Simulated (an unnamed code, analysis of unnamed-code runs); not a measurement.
## Migration in Na3BrO (Pm-3m): V_Br hop (4.5 Å), charge +1

The cell holds 79 atoms: 48 Na, 15 Br and 16 O. Its edges and angles: a = 12.847 Å, b = 12.847 Å, c = 12.847 Å, α = 60.0°, β = 60.0°, γ = 60.0°. It derives from Na3BrO (space group Pm-3m). Nearest the centre at fractional (0.375, 0.625, 0.625): Br38 at 2.24 Å, Na73 at 2.36 Å, Na34 at 2.36 Å, Na36 at 2.36 Å, Na75 at 2.36 Å, O39 at 3.18 Å, O30 at 3.19 Å, O20 at 3.19 Å. The cell carries charge +1.

```yaml
method: plane-wave PAW DFT, PBEsol; relaxation of all atoms of a defect supercell at fixed charge in a uniform background (and 2 further levels or steps)
program: unnamed code
settings_of_one_run: cutoff 420 eV, 1×1×1 k-mesh, hop length ideal 4.54203 Å
cost: 4 runs, 16 min in all on 4 threads of Arm Neoverse V1, shared host (the runs of this entry)
notes: The cell carries charge +1 in a uniform background. One k-point samples the zone, so gaps and level spacings can miss the band edges.
barrier_forward: 1.66 eV (in doubt, see below)
barrier_backward: 1.66 eV
end_less_start: 0.00 eV
hop_length: 4.48 Å
band_iterations_as_the_log_counts_them: 4
```

The top of the band lies 1.66 eV above the start and 1.66 eV above the end, which are alike in energy and neighbours. In at least one step between neighbouring images a covalent bond changes partner or an atom goes far. The images sample such a step coarsely, so the top may lie higher.

[Logs are printed without paths, hosts, clocks, repeated set-up lines and the standing remarks that a program may print on its own settings, such as how far it seeks lower states.]

[Hosts, paths, dates, database ids (printed as entryN), source tags and the programs' standing remarks are cut or masked in the printed files.]
